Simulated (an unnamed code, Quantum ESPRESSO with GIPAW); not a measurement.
# 7Li and 1H NMR of LiH3O2, calculated, part 2 of 2

Wanted: NMR shieldings and quadrupolar couplings for each site of LiH3O2.

Quantum ESPRESSO with GIPAW; PBEsol.

So far. Step 3 (Shieldings): In this run the largest span is that of O(2) (site symmetry 2), with principal values 201.8, 228.9 and 273.2 ppm. On H(1) the most shielded direction lies 4° off its short bond to O.

**4. Field gradients**

Level of this step: DFT, PBEsol, plane-wave PAW, default files, scalar-relativistic, field gradients (unnamed code).

7Li, 2H and 17O have a quadrupole moment, which couples to the field gradient and broadens the lines. The gradient is a property of the ground-state density and needs no response; it is taken from a second code that counts the whole PAW charge. C_Q = eQV_zz/h, with Q = -0.0401 barn for 7Li, 0.00285783 barn for 2H, -0.02558 barn for 17O.

This step: DFT, PBEsol, plane-wave PAW, default files (PAW set soft_2), scalar-relativistic, field gradients (unnamed code), on the same atoms.

Contents of input.yaml:

```yaml
crystal:
  lattice:
    - [3.685, -4.13, 0.0]
    - [3.685, 4.13, 0.0]
    - [-1.1067247285, 0.0, 2.9918657014]
  atoms:
    - { symbol: O, position: [0.7172498865, 0.7172498865, 0.6183225729] }
    - { symbol: O, position: [0.2827501135, 0.2827501135, 0.3816774271] }
    - { symbol: O, position: [0.2056790053, 0.7943209947, 0.0] }
    - { symbol: O, position: [0.7943209947, 0.2056790053, 0.0] }
    - { symbol: Li, position: [0.3445940874, 0.6554059126, 0.5] }
    - { symbol: Li, position: [0.6554059126, 0.3445940874, 0.5] }
    - { symbol: H, position: [0.7366797989, 0.7366797989, 0.3292087269] }
    - { symbol: H, position: [0.2633202011, 0.2633202011, 0.6707912731] }
    - { symbol: H, position: [0.2439793439, 0.9858526851, 0.1409130405] }
    - { symbol: H, position: [0.0141473149, 0.7560206561, 0.8590869595] }
    - { symbol: H, position: [0.7560206561, 0.0141473149, 0.8590869595] }
    - { symbol: H, position: [0.9858526851, 0.2439793439, 0.1409130405] }
kpoints:
  mp_grid: { grid: [4, 4, 6] }
scf:
  occupations: { method: fixed }
hamiltonian:
  xc: pbesol
  pseudopotentials: { kind: paw, frozen_core: stored }
output:
  forces: false
  stress: false
  efg:
    quadrupole_moments_barn: { O: -0.02558, Li: -0.0401, H: 0.00285783 }
  write_density: true
  write_potential: true
  elf: true
  volumetric_format: npy
```

Run with:

```sh
dft run input.yaml --threads 4 --pin off --max-ram 8192MiB --backend cpu --events-out ev --progress --plain --runs-dir out
```

What it wrote:

```text
[... set-up, SCF cycles and energies left out ...]
--- PAW observables at the nuclei: V_zz in 10²¹ V/m², potentials from the cell's mean, atoms counted from 1 ---
  atom   1  O  V_zz =   +12.411425   η = 0.0171   by run symmetry: allowed   C_q = -7.6767 MHz
  atom   2  O  V_zz =   +12.411425   η = 0.0171   by run symmetry: allowed   C_q = -7.6767 MHz
  atom   3  O  V_zz =   -10.570517   η = 0.8327   by run symmetry: allowed   C_q = +6.5381 MHz
  atom   4  O  V_zz =   -10.570517   η = 0.8327   by run symmetry: allowed   C_q = +6.5381 MHz
  atom   5  Li V_zz =    -0.064172   η = 0.6014   by run symmetry: allowed   C_q = +0.0622 MHz
  atom   6  Li V_zz =    -0.064172   η = 0.6014   by run symmetry: allowed   C_q = +0.0622 MHz
  atom   7  H  V_zz =    +4.003197   η = 0.0071   by run symmetry: allowed   C_q = +0.2766 MHz
  atom   8  H  V_zz =    +4.003197   η = 0.0071   by run symmetry: allowed   C_q = +0.2766 MHz
  atom   9  H  V_zz =    +2.151186   η = 0.1233   by run symmetry: allowed   C_q = +0.1487 MHz
  atom  10  H  V_zz =    +2.151186   η = 0.1233   by run symmetry: allowed   C_q = +0.1487 MHz
  atom  11  H  V_zz =    +2.151186   η = 0.1233   by run symmetry: allowed   C_q = +0.1487 MHz
  atom  12  H  V_zz =    +2.151186   η = 0.1233   by run symmetry: allowed   C_q = +0.1487 MHz
--- Band table (eV; the first three rows and the last of 34) ---
  k-point 0: bands = ["-41.2531", "-41.2282", "-18.5429", "-18.0319", "-16.9972", "-16.6813", "-6.5337", "-6.0511", "-4.3558", "-3.5813", "-3.1948", "-3.0621", "-0.7471", "-0.7120", "-0.6350", "-0.3439", "-0.3196", "-0.1861", "4.7642", "7.5094", "9.0221", "9.7745", "10.5371", "10.9334", "11.8519", "12.2699", "12.9875", "13.1484", "14.5389", "14.8471"]
  k-point 1: bands = ["-41.2513", "-41.2266", "-18.4769", "-18.0116", "-16.9522", "-16.6311", "-6.4057", "-6.0767", "-4.2685", "-3.6520", "-3.5963", "-3.5125", "-1.0534", "-1.0338", "-0.6758", "-0.5465", "-0.2603", "-0.2582", "5.6103", "8.2617", "9.5133", "9.6841", "10.6166", "11.6945", "11.9198", "12.5407", "12.5717", "13.3443", "14.1984", "14.3370"]
  k-point 2: bands = ["-41.2478", "-41.2234", "-18.3399", "-17.9703", "-16.8503", "-16.5375", "-6.1318", "-6.1267", "-4.6569", "-4.4768", "-3.9039", "-3.3642", "-1.6067", "-1.5559", "-0.8184", "-0.8167", "-0.3320", "-0.2950", "7.3217", "9.3468", "9.7818", "10.1312", "11.0173", "11.5911", "11.7988", "12.6126", "13.0237", "13.2924", "13.8804", "14.2182"]
  k-point 33: bands = ["-41.2459", "-41.2220", "-18.2995", "-17.9640", "-16.7764", "-16.4283", "-6.4300", "-6.0607", "-5.5315", "-4.6231", "-3.3986", "-3.3809", "-1.8502", "-1.7677", "-0.7888", "-0.5175", "-0.1818", "0.0040", "7.7961", "8.6953", "9.0499", "9.2441", "11.0197", "11.3851", "12.0269", "12.6122", "12.7533", "13.1723", "14.4877", "14.6023"]

[the lines on potentials at the nuclei are left out]
```

The job ended after 2.1 s (4 threads of Arm Neoverse V2, shared host; peak memory 0.4 GiB; 5.2 s of CPU time).

Among nuclei of half-integer spin the second-order effect is largest for 17O on O(1) (spin 5/2, C_Q -7.68 MHz): at 9.4 T it moves the centre of gravity of the MAS line by -120 ppm from δ_iso, and by a quarter of that at twice the field, by δ_Q = −(3/40)(C_Q/ν0)²(1 + η²/3)[I(I+1) − 3/4]/[I²(2I−1)²] × 10⁶ ppm with ν0 = 54.3 MHz.

**5. Sites, surroundings and shifts**

Spectra are read against a reference compound, and shifts rise as shieldings fall. A slope other than one corrects for the functional's tendency to overstate or understate differences of shielding. For ¹H and ⁷Li, with little paramagnetic shielding, slope and scatter come mostly from geometry, vibration and the shape term.

To turn shieldings into shifts, lines fitted to measured solids are used. 7Li: δ = (87.45 − σ), zero at aqueous Li+, fitted to 8 measured values, from Li2CO3, Li2O, Li2S, Li2Si2O5, LiBr, LiCl, LiF and LiPF6, with a scatter of 0.96 ppm r.m.s., with σ taken with the shape term of a sphere (7.0 ppm here); 1H: δ = (29.71 − σ) / 1.204, zero at TMS, fitted to 11 measured values, from Ca(BH4)2, Ca(OH)2, CsH2PO4, LiBH4, LiH, MgH2, NaH, NaOH and NH4H2PO4, with a scatter of 0.61 ppm r.m.s., with σ taken with the shape term of a sphere (7.0 ppm here). Kinds of site that fitted badly were split off after the misses were seen, so the scatter is that of the points kept.

Covalently bonded atoms count as neighbours within 1.18 times the sum of their radii. Otherwise a cation's neighbours lie within 1.2 times its shortest bond (1.3 for large cations, each anion's radius taken off where they differ), and an anion's are the cations that count it.

| site | atom no. | atoms in cell | surroundings | bonds (Å) | δ_iso (ppm) | C_Q (MHz) | η_Q |
| --- | --- | --- | --- | --- | --- | --- | --- |
| O(1) | 1 | 2 | hydroxyl; 3 neighbours | 0.98 to 1.98 | - | -7.68 | 0.02 |
| O(2) | 3 | 2 | water; 4 neighbours | 1.03 to 1.96 | - | 6.54 | 0.83 |
| Li | 5 | 2 | LiO4 | 1.96 to 1.98 | 1.21 | 0.062 | 0.60 |
| H(1) | 7 | 2 | bound to O, H bond to O at 2.22 Å | 0.981 | 0.66 | 0.277 | 0.01 |
| H(2) | 9 | 4 | bound to O, H bond to O at 1.61 Å | 1.027 | 8.33 | 0.149 | 0.12 |

By surroundings the O shieldings are hydroxyl: 228.9; water: 234.7 ppm. The 2 H sites spread over 9.23 ppm in shielding, from H(2) (least shielded) to H(1).

Simulated spectrum, 7Li fast MAS, 7.05 T (116.7 MHz), central transition to second order, lines broadened by 0.5 ppm; rigid lattice, with dipolar and J couplings and satellite transitions left out: a single narrow line at 1.20 ppm.

Simulated spectrum: 1H MAS at 62.5 kHz, 11.7 T (498.2 MHz), lines broadened by 0.5 ppm; rigid lattice, with dipolar and J couplings left out. Its lines over 1.5 % of the strongest:

| δ (ppm) | area |
| --- | --- |
| 8.33 | 1.00 |
| 0.66 | 0.50 |

At this broadening the 2 isotropic lines are resolved; in a real sample the residual dipolar coupling among these abundant spins may hide that.

**6. Result**

Each row names what was changed: the structure as given shows what the relaxation did.

Changes of σ_iso (ppm) against the run above (PBEsol, cutoffs 55 and 330 Ry, mesh 4×4×6).

| run | f-sum miss | O(1) | O(2) | Li | H(1) | H(2) |
| --- | --- | --- | --- | --- | --- | --- |
| structure as given | 0.0037 | -34.1 | -59.6 | +0.06 | +2.22 | +1.42 |

**7. Outcome**

```json
{
 "7Li shift": "1.21 ppm",
 "7Li size of C_Q": "0.062 MHz",
 "1H shift": "8.33, 0.66 ppm",
 "2H size of C_Q": "0.149, 0.277 MHz",
 "17O shielding without shape term": "228.9, 234.7 ppm",
 "17O size of C_Q": "7.68, 6.54 MHz"
}
```

What this shows: 7Li has one site (LiO4), with isotropic shift 1.21 ppm and C_Q 0.06 MHz. 1H has 2 sites, in the ratio 2:1: H(2) (bound to O, H bond to O at 1.61 Å) at a shift of 8.33 and H(1) (bound to O, H bond to O at 2.22 Å) at a shift of 0.66 ppm. A finer mesh and a higher cutoff were not carried through on these files. Hydrogen's values are less sure: spans of ¹H carry errors of some ppm on PAW files, the bulk susceptibility matters on its narrow scale, and it is treated as a fixed classical nucleus at 0 K. In PBE checks against another PAW code, field gradients made this way came out (cores as stored) 4 to 9 % larger on O (three silicas and corundum) and 6 % smaller on Al (corundum alone). Groups such as H2O often reorient fast at room temperature, which averages anisotropies and couplings that this rigid-lattice calculation keeps whole. This build of gipaw.x prints that it is not audited and that its numbers are no references by themselves. It also reports spline_ps as false although the input sets it; why was not traced. The field gradients use PAW files made for PBE. pw.x warned of eigenvalues not converged in some cycles of 1 ground-state run, which then met the threshold.

[Banner, clock, file and message-heading lines were taken out of the pw.x and gipaw.x logs.]

[Logs are printed without paths, hosts, clocks, repeated set-up lines and the standing remarks that a program may print on its own settings, such as how far it seeks lower states.]

[Hosts, paths, dates, database ids (printed as entryN), source tags and the programs' standing remarks are cut or masked in the printed files.]

[Where no reference line passes its bar on scatter, no shift is given, so a measured shift of this compound may stand uncompared.]

[This study's Quantum ESPRESSO runs used a patched development version (8.0dev).]
